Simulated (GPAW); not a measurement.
Two runs on KF (Carobbiite).

The structure is cubic, space group Fm-3m (No. 225). The conventional cell has a = 5.344 Å, b = 5.344 Å, c = 5.344 Å, α = 90.00°, β = 90.00°, γ = 90.00°. Nearest to K lie 6 F at 2.67 Å. F has 6 K at 2.67 Å nearest. Farther neighbours and most contacts between anions are not listed.

```cif
data_structure
_symmetry_space_group_name_H-M 'P 1'
_symmetry_Int_Tables_number 1
_cell_length_a 3.7786
_cell_length_b 3.7786
_cell_length_c 3.7786
_cell_angle_alpha 60.000
_cell_angle_beta 60.000
_cell_angle_gamma 60.000
_cell_volume 38.15
loop_
_atom_site_label
_atom_site_type_symbol
_atom_site_fract_x
_atom_site_fract_y
_atom_site_fract_z
_atom_site_occupancy
K1 K 0.00000 0.00000 0.00000 1
F2 F 0.50000 0.50000 0.50000 1
```

The cell and positions come from the Crystallography Open Database and are kept as given unless a step says otherwise.

The first (GPAW, G0W0 on PBE, PAW, 6×6×6 mesh, 200 bands, screening to 175 eV, Godby-Needs plasmon pole) moved the gap on the mesh from 6.18 eV to 9.61 eV.

**Question.** What gap does the second give (GPAW, G0W0 on PBE, PAW, 6×6×6 mesh, 200 bands, screening to 175 eV, multipole)?

9.38 eV, that is −0.23 eV from the first. The treatment of frequency matters here.

These stock PAW sets were not made for GW.

In the G0W0 run levels were corrected at 1 k point alone, so a gap called «on the mesh» is the least over those, and an edge elsewhere would be missed.

Wall times in the study that this comes from, which may hold more runs than are used here (GPAW, PBE, KF, 2 atoms, k-mesh 6×6×6, cutoff 600 eV), all on 4 MPI ranks of Arm Neoverse V1, shared host:

| run | bands | screening cutoff | frequencies | wall time |
| --- | --- | --- | --- | --- |
| states at fixed density | 210 | – | – | 15 s |
| G0W0 | 200 | 175 eV | plasmon pole | 3.9 min |
| G0W0 | 200 | 175 eV | – | 5.8 min |

Each time is that of one step. Some steps read the files of earlier runs, which need not all be listed here.

[Paths, hosts, dates, memory and timing lines, banners, echoed tables and standing remarks are left out of the program output.]

[Logs are printed without paths, hosts, clocks, repeated set-up lines and the standing remarks that a program may print on its own settings, such as how far it seeks lower states.]

[Runs of the session that timed out or met a known fault of the program may be left out.]

[Hosts, paths, dates, database ids (printed as entryN), source tags and the programs' standing remarks are cut or masked in the printed files.]
